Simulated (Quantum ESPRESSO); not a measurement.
**Strain and the band edges of CaF2 (Fluorite)**

What does a small strain do to the gap and valleys of CaF2 (Fluorite)?

Method: DFT LDA, scalar-relativistic, plane waves, PseudoDojo norm-conserving pseudopotentials, in Quantum ESPRESSO 7.5.

### Step 1. Starting point

The structure is cubic, space group Fm-3m (No. 225). The conventional cell has a = 5.462 Å, b = 5.462 Å, c = 5.462 Å, α = 90.00°, β = 90.00°, γ = 90.00°. Nearest to Ca lie 8 F at 2.37 Å. Nearest to F lie 4 Ca at 2.37 Å. Farther neighbours and most contacts between anions are not listed.

### Step 2. Ground state

The self-consistent density of the unstrained cell, on which its band runs build.

File scf.in:

```
 &control
    calculation='scf',
    prefix='x',
    outdir='./tmp',
    pseudo_dir='./pseudo',
    tprnfor=.true.,
    tstress=.true.,
 /
 &system
    ibrav=0,
    nat=3,
    ntyp=2,
    ecutwfc=84.0,
    occupations='fixed',
    nbnd=14,
 /
 &electrons
    conv_thr=1.0d-12,
    mixing_beta=0.7,
    electron_maxstep=100,
 /
ATOMIC_SPECIES
 Ca     40.0780  Ca.upf
 F      18.9984  F.upf
CELL_PARAMETERS angstrom
     0.000000000    2.731000000    2.731000000
     2.731000000    0.000000000    2.731000000
     2.731000000    2.731000000    0.000000000
ATOMIC_POSITIONS crystal
 Ca     0.000000000   0.000000000   0.000000000
 F      0.250000000   0.250000000   0.250000000
 F      0.750000000   0.750000000   0.750000000
K_POINTS automatic
 8 8 8 0 0 0
```

Started as:

```console
$ OMP_NUM_THREADS=1 mpirun -n 8 pw.x -nk 8 -in scf.in > scf.out
```

What it wrote:

```text
Program PWSCF v.7.5

     This program is part of the open-source Quantum ESPRESSO suite
     for quantum simulation of materials; please cite
         "P. Giannozzi et al., J. Phys.:Condens. Matter 21 395502 (2009);
         "P. Giannozzi et al., J. Phys.:Condens. Matter 29 465901 (2017);
         "P. Giannozzi et al., J. Chem. Phys. 152 154105 (2020);
     in publications or presentations arising from this work. More details at

     Message from routine setup:
[...]
Total force =     0.000000     Total SCF correction =     0.000000

     Computing stress (Cartesian axis) and pressure

          total   stress  (Ry/bohr**3)                   (kbar)     P=      -67.08
[...]
0.00000000  -0.00045598  -0.00000000            0.00      -67.08       -0.00
  -0.00000000   0.00000000  -0.00045598           -0.00        0.00      -67.08

     Writing all to output data dir ./tmp/x.save/ :
     XML data file, charge density, pseudopotentials, collected wavefunctions

   JOB DONE.
[key lines of the parts left out:]
!    total energy              =    -176.20077893 Ry
convergence has been achieved in  13 iterations
```

It took 4.3 s on 8 MPI ranks of Intel Xeon 6975P-C (Granite Rapids), shared host; peak memory 0.08 GiB.

Numbers from this step:

```yaml
free_energy: -2397.3337 eV
energy_per_atom: -799.1112 eV
volume_per_atom: 13.58 Å³
pressure: -6.708 GPa
gap_on_the_ground_state_mesh: 6.947 eV
```

At this level the gap is 6.95 eV on the k-mesh of the self-consistent run, which can miss the band edges.

### Step 3. Effective masses

The curvature is taken from levels at small steps around each extremum, in 13 directions and at two step lengths.

File bands.in:

```
 &control
  verbosity = 'high'
    calculation='bands',
    prefix='x',
    outdir='./tmp',
    pseudo_dir='./pseudo',
 /
 &system
  nbnd = 21
    ibrav=0,
    nat=3,
    ntyp=2,
    ecutwfc=84.0,
    occupations='fixed',
 /
 &electrons
  diago_full_acc = .true.
  diago_thr_init = 1.0d-9
    conv_thr=1.0d-12,
    mixing_beta=0.7,
    electron_maxstep=100,
 /
ATOMIC_SPECIES
 Ca     40.0780  Ca.upf
 F      18.9984  F.upf
CELL_PARAMETERS angstrom
     0.000000000    2.731000000    2.731000000
     2.731000000    0.000000000    2.731000000
     2.731000000    2.731000000    0.000000000
ATOMIC_POSITIONS crystal
 Ca     0.000000000   0.000000000   0.000000000
 F      0.250000000   0.250000000   0.250000000
 F      0.750000000   0.750000000   0.750000000
K_POINTS crystal
 159
   0.000000000  0.000000000  0.000000000 1
   0.000000000  0.003477217  0.003477217 1
   0.003477217  0.000000000  0.003477217 1
   0.003477217  0.003477217  0.000000000 1
   0.002458764  0.002458764  0.004917528 1
  -0.002458764  0.002458764  0.000000000 1
   0.002458764  0.004917528  0.002458764 1
  -0.002458764  0.000000000  0.002458764 1
      [... 151 more points cut here ...]
```

Started as:

```console
$ OMP_NUM_THREADS=1 mpirun -n 8 pw.x -nk 8 -in bands.in > bands.out
```

What it wrote:

```text
[banner, memory and clock lines left out]
Program PWSCF v.7.5

     Atomic positions and unit cell read from directory:
     ./tmp/x.save/

     Message from routine setup:
     using ibrav=0 with symmetry is DISCOURAGED, use correct ibrav instead

     G-vector sticks info

     bravais-lattice index     =            0
     lattice parameter (alat)  =       7.2985  a.u.
     unit-cell volume          =     274.9107 (a.u.)^3
     number of atoms/cell      =            3
     number of atomic types    =            2
     number of electrons       =        24.00
[...]
14.1734  14.1734  19.4923  19.4928  19.4928

          k =-0.0000 0.0049 0.0000 (  3527 PWs)   bands (ev):

[...]
14.1734  14.1734  19.4923  19.4928  19.4928

          k =-0.0000-0.0000 0.0049 (  3527 PWs)   bands (ev):

[...]
14.1734  14.1734  19.4923  19.4928  19.4928

     [... levels at further points cut ...]
          k =-0.6787-0.0284-0.0284 (  3555 PWs)   bands (ev):

   -32.4916 -16.8878 -16.0235 -13.8312 -13.8228 -12.9856   0.2029   1.2884
     1.2957   2.5914   2.5974   2.9546  10.8795  12.4364  12.9915  13.7880
    13.8189  15.8929  17.6348  19.2428  20.1218

     XML data file, pseudopotentials, collected wavefunctions
```

It took 9.7 s on 8 MPI ranks; peak memory 0.08 GiB.

This step gave:

```yaml
gap: 6.948 eV
least_direct_gap_at_the_extrema: 7.206 eV
```

Principal masses from central differences at 0.008 and 0.03 1/Å; none where several bands meet, where no mass tensor could be fitted or where the gap at the point is too small for a parabola; 0.04 and 0.08 1/Å away from Γ, extrapolated to zero step, since the plane-wave count jumps with k. Band extrema:

```tsv
band	point	k1	k2	k3	valleys in the zone	degeneracy	E - E_VBM (eV)	direct gap there (eV)	m1 (m_e)	m2 (m_e)	m3 (m_e)	DOS mass of one valley (m_e)	conductivity mass (m_e)	non-parabolicity (1/eV)
conduction	Γ	0	0	0	1	1	6.948	7.206	0.545	0.545	0.545	0.545	0.545	-
conduction	X	0	0.5	0.5	3	1	7.899	7.899	1.55	1.87	1.87	1.75	1.75	-
valence	X	0	0.5	0.5	3	1	0	7.899	0.783	7.24	7.24	3.45	1.93	-
```

The refined gap is 6.948 eV, within a few meV of the value on the ground-state mesh.

### Step 4. Ground state of the strained cell: uniform, +1 %

Uniform scaling of the cell gives the volume potentials and the stiffness against it.

The cell differs from the one that the last finished run ended in (a 3.862 → 3.901 Å, b 3.862 → 3.901 Å, c 3.862 → 3.901 Å).

scf.in, as its differences from that of step 2:

```diff
@@ -17,3 +17,3 @@
  &electrons
-    conv_thr=1.0d-12,
+    conv_thr=1.0d-10,
     mixing_beta=0.7,
@@ -25,5 +25,5 @@
 CELL_PARAMETERS angstrom
-     0.000000000    2.731000000    2.731000000
-     2.731000000    0.000000000    2.731000000
-     2.731000000    2.731000000    0.000000000
+     0.000000000    2.758310000    2.758310000
+     2.758310000    0.000000000    2.758310000
+     2.758310000    2.758310000    0.000000000
 ATOMIC_POSITIONS crystal
@@ -33,2 +33,2 @@
 K_POINTS automatic
- 8 8 8 0 0 0
+ 6 6 6 0 0 0
```

Started as:

```console
$ OMP_NUM_THREADS=1 mpirun -n 8 pw.x -nk 8 -in scf.in > scf.out
```

What it wrote:

```text
[banner, memory and clock lines left out]
Program PWSCF v.7.5

     Message from routine setup:
     using ibrav=0 with symmetry is DISCOURAGED, use correct ibrav instead

     G-vector sticks info

     bravais-lattice index     =            0
     lattice parameter (alat)  =       7.3715  a.u.
     unit-cell volume          =     283.2408 (a.u.)^3
     number of atoms/cell      =            3
     number of atomic types    =            2
     number of electrons       =        24.00
[...]
atom    3 type  2   force =     0.00000000   -0.00000000    0.00000000

     Total force =     0.000000     Total SCF correction =     0.000000

     Computing stress (Cartesian axis) and pressure

          total   stress  (Ry/bohr**3)                   (kbar)     P=      -86.39
[...]
-0.00000000  -0.00058726  -0.00000000           -0.00      -86.39       -0.00
  -0.00000000  -0.00000000  -0.00058726           -0.00       -0.00      -86.39

     XML data file, charge density, pseudopotentials, collected wavefunctions
[key lines of the parts left out:]
!    total energy              =    -176.19642463 Ry
convergence has been achieved in  10 iterations
```

It took 2.5 s on 8 MPI ranks; peak memory 0.32 GiB; 18 s of CPU time.

The run ends at a pressure of -8.64 GPa.

### Step 5. Strained cell: uniform, +1 %

The levels at the band extrema in this cell.

File bands.in:

```
 &control
  verbosity = 'high'
    calculation='bands',
    prefix='x',
    outdir='./tmp',
    pseudo_dir='./pseudo',
 /
 &system
  nbnd = 18
    ibrav=0,
    nat=3,
    ntyp=2,
    ecutwfc=84.0,
    occupations='fixed',
 /
 &electrons
  diago_full_acc = .true.
  diago_thr_init = 1.0d-9
    conv_thr=1.0d-10,
    mixing_beta=0.7,
    electron_maxstep=100,
 /
ATOMIC_SPECIES
 Ca     40.0780  Ca.upf
 F      18.9984  F.upf
CELL_PARAMETERS angstrom
     0.000000000    2.758310000    2.758310000
     2.758310000    0.000000000    2.758310000
     2.758310000    2.758310000    0.000000000
ATOMIC_POSITIONS crystal
 Ca     0.000000000   0.000000000   0.000000000
 F      0.250000000   0.250000000   0.250000000
 F      0.750000000   0.750000000   0.750000000
K_POINTS crystal
 4
   0.000000000  0.000000000  0.000000000 1
   0.000000000  0.500000000  0.500000000 1
   0.500000000  0.000000000  0.500000000 1
   0.500000000  0.500000000  0.000000000 1
```

Started as:

```console
$ OMP_NUM_THREADS=1 mpirun -n 8 pw.x -nk 8 -in bands.in > bands.out
```

What it wrote:

```text
[banner, memory and clock lines left out]
Program PWSCF v.7.5

     Atomic positions and unit cell read from directory:
     ./tmp/x.save/

     Message from routine setup:
     using ibrav=0 with symmetry is DISCOURAGED, use correct ibrav instead

     Message from routine divide_et_impera:
     suboptimal parallelization: some nodes have no k-points

     G-vector sticks info

     bravais-lattice index     =            0
     lattice parameter (alat)  =       7.3715  a.u.
     unit-cell volume          =     283.2408 (a.u.)^3
     number of atoms/cell      =            3
[...]
0.6225   2.4289   2.4289   2.4289   9.4564  11.6340  11.6340  13.6560
    13.6560  13.6560

          k = 0.7071 0.0000 0.0000 (  3692 PWs)   bands (ev):

   -32.9263 -17.0886 -16.2523 -14.2449 -14.2449 -13.4463   0.0024   1.0518
[...]
13.3342  15.3684

          k = 0.0000 0.7071 0.0000 (  3692 PWs)   bands (ev):

[...]
13.3342  15.3684

          k = 0.0000 0.0000 0.7071 (  3692 PWs)   bands (ev):

   -32.9263 -17.0886 -16.2523 -14.2449 -14.2449 -13.4463   0.0024   1.0518
     1.0518   2.3304   2.3304   2.6825  10.5010  11.9661  12.5607  13.3342
    13.3342  15.3684

     XML data file, pseudopotentials, collected wavefunctions
```

Elapsed: 1.3 s, on 8 MPI ranks; peak memory 0.32 GiB; 8.8 s of CPU time.

From the highest filled level of the list; bands 1 to 12 are filled. Levels at the listed points:

```tsv
k1	k2	k3	band 10 (eV)	band 11 (eV)	band 12 (eV)	band 13 (eV)	band 14 (eV)	band 15 (eV)
0	0	0	-0.2536	-0.2536	-0.2536	6.774	8.951	8.951
0	0.5	0.5	-0.3521	-0.3521	0	7.819	9.284	9.878
0.5	0	0.5	-0.3521	-0.3521	0	7.819	9.284	9.878
0.5	0.5	0	-0.3521	-0.3521	0	7.819	9.284	9.878
```

### Step 6. Ground state of the strained cell: uniform, -1 %

The same strain reversed: the difference of the two runs gives the linear term.

The cell differs from the one that the last finished run ended in (a 3.901 → 3.824 Å, b 3.901 → 3.824 Å, c 3.901 → 3.824 Å).

scf.in, as its differences from that of step 4:

```diff
@@ -25,5 +25,5 @@
 CELL_PARAMETERS angstrom
-     0.000000000    2.758310000    2.758310000
-     2.758310000    0.000000000    2.758310000
-     2.758310000    2.758310000    0.000000000
+     0.000000000    2.703690000    2.703690000
+     2.703690000    0.000000000    2.703690000
+     2.703690000    2.703690000    0.000000000
 ATOMIC_POSITIONS crystal
```

Started as:

```console
$ OMP_NUM_THREADS=1 mpirun -n 8 pw.x -nk 8 -in scf.in > scf.out
```

What it wrote:

```text
[banner, memory and clock lines left out]
Program PWSCF v.7.5

     Message from routine setup:
     using ibrav=0 with symmetry is DISCOURAGED, use correct ibrav instead

     G-vector sticks info

     bravais-lattice index     =            0
     lattice parameter (alat)  =       7.2255  a.u.
     unit-cell volume          =     266.7456 (a.u.)^3
     number of atoms/cell      =            3
     number of atomic types    =            2
     number of electrons       =        24.00
[...]
atom    3 type  2   force =     0.00000000    0.00000000    0.00000000

     Total force =     0.000000     Total SCF correction =     0.000000

     Computing stress (Cartesian axis) and pressure

          total   stress  (Ry/bohr**3)                   (kbar)     P=      -44.39
[...]
0.00000000  -0.00030173   0.00000000            0.00      -44.39        0.00
   0.00000000   0.00000000  -0.00030173            0.00        0.00      -44.39

     XML data file, charge density, pseudopotentials, collected wavefunctions
[key lines of the parts left out:]
!    total energy              =    -176.20388360 Ry
convergence has been achieved in  10 iterations
```

The job ended after 2.4 s (8 MPI ranks; peak memory 0.32 GiB).

The run ends at a pressure of -4.44 GPa.

### Step 7. Strained cell: uniform, -1 %

bands.in, as its differences from that of step 5:

```diff
@@ -26,5 +26,5 @@
 CELL_PARAMETERS angstrom
-     0.000000000    2.758310000    2.758310000
-     2.758310000    0.000000000    2.758310000
-     2.758310000    2.758310000    0.000000000
+     0.000000000    2.703690000    2.703690000
+     2.703690000    0.000000000    2.703690000
+     2.703690000    2.703690000    0.000000000
 ATOMIC_POSITIONS crystal
```

Started as:

```console
$ OMP_NUM_THREADS=1 mpirun -n 8 pw.x -nk 8 -in bands.in > bands.out
```

What it wrote:

```text
[banner, memory and clock lines left out]
Program PWSCF v.7.5

     Atomic positions and unit cell read from directory:
     ./tmp/x.save/

     Message from routine setup:
     using ibrav=0 with symmetry is DISCOURAGED, use correct ibrav instead

     Message from routine divide_et_impera:
     suboptimal parallelization: some nodes have no k-points

     G-vector sticks info

     bravais-lattice index     =            0
     lattice parameter (alat)  =       7.2255  a.u.
     unit-cell volume          =     266.7456 (a.u.)^3
     number of atoms/cell      =            3
[...]
1.0154   3.0015   3.0015   3.0015  10.3924  12.4431  12.4431  14.7101
    14.7101  14.7101

          k = 0.7071 0.0000 0.0000 (  3490 PWs)   bands (ev):

   -32.0437 -16.6940 -15.7668 -13.4092 -13.4092 -12.4916   0.3800   1.5519
[...]
14.3186  16.5645

          k = 0.0000 0.7071 0.0000 (  3490 PWs)   bands (ev):

[...]
14.3186  16.5645

          k = 0.0000 0.0000 0.7071 (  3490 PWs)   bands (ev):

   -32.0437 -16.6940 -15.7668 -13.4092 -13.4092 -12.4916   0.3800   1.5519
     1.5519   2.8771   2.8771   3.2650  11.2430  12.8955  13.4643  14.3186
    14.3186  16.5645

     XML data file, pseudopotentials, collected wavefunctions
```

The job ended after 1.4 s (8 MPI ranks; peak memory 0.32 GiB; 9.3 s of CPU time).

From the highest filled level of the list; bands 1 to 12 are filled. Levels at the listed points:

```tsv
k1	k2	k3	band 10 (eV)	band 11 (eV)	band 12 (eV)	band 13 (eV)	band 14 (eV)	band 15 (eV)
0	0	0	-0.2636	-0.2636	-0.2636	7.127	9.178	9.178
0	0.5	0.5	-0.3879	-0.3879	0	7.978	9.63	10.2
0.5	0	0.5	-0.3879	-0.3879	0	7.978	9.63	10.2
0.5	0.5	0	-0.3879	-0.3879	0	7.978	9.63	10.2
```

### Step 8. Ground state of the strained cell: along z, +1 %

A stretch along z lowers the symmetry: it can split degenerate edges and shift valleys on the z axis against those on x and y.

The cell differs from the one that the last finished run ended in (a 3.824 → 3.882 Å, b 3.824 → 3.882 Å, c 3.824 → 3.862 Å, γ 60.0 → 59.7°).

scf.in, as its differences from that of step 6:

```diff
@@ -25,5 +25,5 @@
 CELL_PARAMETERS angstrom
-     0.000000000    2.703690000    2.703690000
-     2.703690000    0.000000000    2.703690000
-     2.703690000    2.703690000    0.000000000
+     0.000000000    2.731000000    2.758310000
+     2.731000000    0.000000000    2.758310000
+     2.731000000    2.731000000    0.000000000
 ATOMIC_POSITIONS crystal
```

Started as:

```console
$ OMP_NUM_THREADS=1 mpirun -n 8 pw.x -nk 8 -in scf.in > scf.out
```

What it wrote:

```text
[banner, memory and clock lines left out]
Program PWSCF v.7.5

     Message from routine setup:
     using ibrav=0 with symmetry is DISCOURAGED, use correct ibrav instead

     G-vector sticks info

     bravais-lattice index     =            0
     lattice parameter (alat)  =       7.3351  a.u.
     unit-cell volume          =     277.6598 (a.u.)^3
     number of atoms/cell      =            3
     number of atomic types    =            2
     number of electrons       =        24.00
[...]
atom    3 type  2   force =    -0.00000000    0.00000000    0.00000000

     Total force =     0.000000     Total SCF correction =     0.000000

     Computing stress (Cartesian axis) and pressure

          total   stress  (Ry/bohr**3)                   (kbar)     P=      -73.84
[...]
-0.00000000  -0.00047577  -0.00000000           -0.00      -69.99       -0.00
  -0.00000000   0.00000000  -0.00055422           -0.00        0.00      -81.53

     XML data file, charge density, pseudopotentials, collected wavefunctions
[key lines of the parts left out:]
!    total energy              =    -176.19939157 Ry
convergence has been achieved in  11 iterations
```

The job ended after 3.8 s (8 MPI ranks; peak memory 0.32 GiB; 29 s of CPU time).

The run ends at a pressure of -7.38 GPa.

### Step 9. Strained cell: along z, +1 %

bands.in, as its differences from that of step 7:

```diff
@@ -26,5 +26,5 @@
 CELL_PARAMETERS angstrom
-     0.000000000    2.703690000    2.703690000
-     2.703690000    0.000000000    2.703690000
-     2.703690000    2.703690000    0.000000000
+     0.000000000    2.731000000    2.758310000
+     2.731000000    0.000000000    2.758310000
+     2.731000000    2.731000000    0.000000000
 ATOMIC_POSITIONS crystal
```

Started as:

```console
$ OMP_NUM_THREADS=1 mpirun -n 8 pw.x -nk 8 -in bands.in > bands.out
```

What it wrote:

```text
[banner, memory and clock lines left out]
Program PWSCF v.7.5

     Atomic positions and unit cell read from directory:
     ./tmp/x.save/

     Message from routine setup:
     using ibrav=0 with symmetry is DISCOURAGED, use correct ibrav instead

     Message from routine divide_et_impera:
     suboptimal parallelization: some nodes have no k-points

     G-vector sticks info

     bravais-lattice index     =            0
     lattice parameter (alat)  =       7.3351  a.u.
     unit-cell volume          =     277.6598 (a.u.)^3
     number of atoms/cell      =            3
[...]
0.7663   2.5693   2.6377   2.6377   9.7588  11.8670  11.9314  13.9734
    14.0113  14.0113

          k = 0.7107 0.0000 0.0000 (  3604 PWs)   bands (ev):

   -32.6373 -16.9505 -16.1013 -13.9756 -13.9675 -13.1401   0.1215   1.1939
[...]
13.6724  15.7641

          k = 0.0000 0.7107 0.0000 (  3604 PWs)   bands (ev):

[...]
13.6724  15.7641

          k = 0.0000 0.0000 0.7036 (  3596 PWs)   bands (ev):

   -32.6382 -16.9762 -16.0798 -13.9692 -13.9692 -13.1270   0.1311   1.2141
     1.2141   2.5244   2.5244   2.8354  10.7382  12.2220  12.8561  13.6390
    13.6390  15.7413

     XML data file, pseudopotentials, collected wavefunctions
```

Wall time 1.4 s (8 MPI ranks); peak memory 0.32 GiB.

From the highest filled level of the list; bands 1 to 12 are filled. Levels at the listed points:

```tsv
k1	k2	k3	band 10 (eV)	band 11 (eV)	band 12 (eV)	band 13 (eV)	band 14 (eV)	band 15 (eV)
0	0	0	-0.3212	-0.2529	-0.2529	6.868	8.976	9.041
0	0.5	0.5	-0.4312	-0.3491	0	7.854	9.401	9.966
0.5	0	0.5	-0.4312	-0.3491	0	7.854	9.401	9.966
0.5	0.5	0	-0.3661	-0.3661	-0.0552	7.848	9.331	9.966
```

(Part 1 of 2 ends here.)

[Launcher and loader lines and one remark on files are left out of these logs.]

[Logs are printed without paths, hosts, clocks, repeated set-up lines and the standing remarks that a program may print on its own settings, such as how far it seeks lower states.]

[Hosts, paths, dates, database ids (printed as entryN), source tags and the programs' standing remarks are cut or masked in the printed files.]
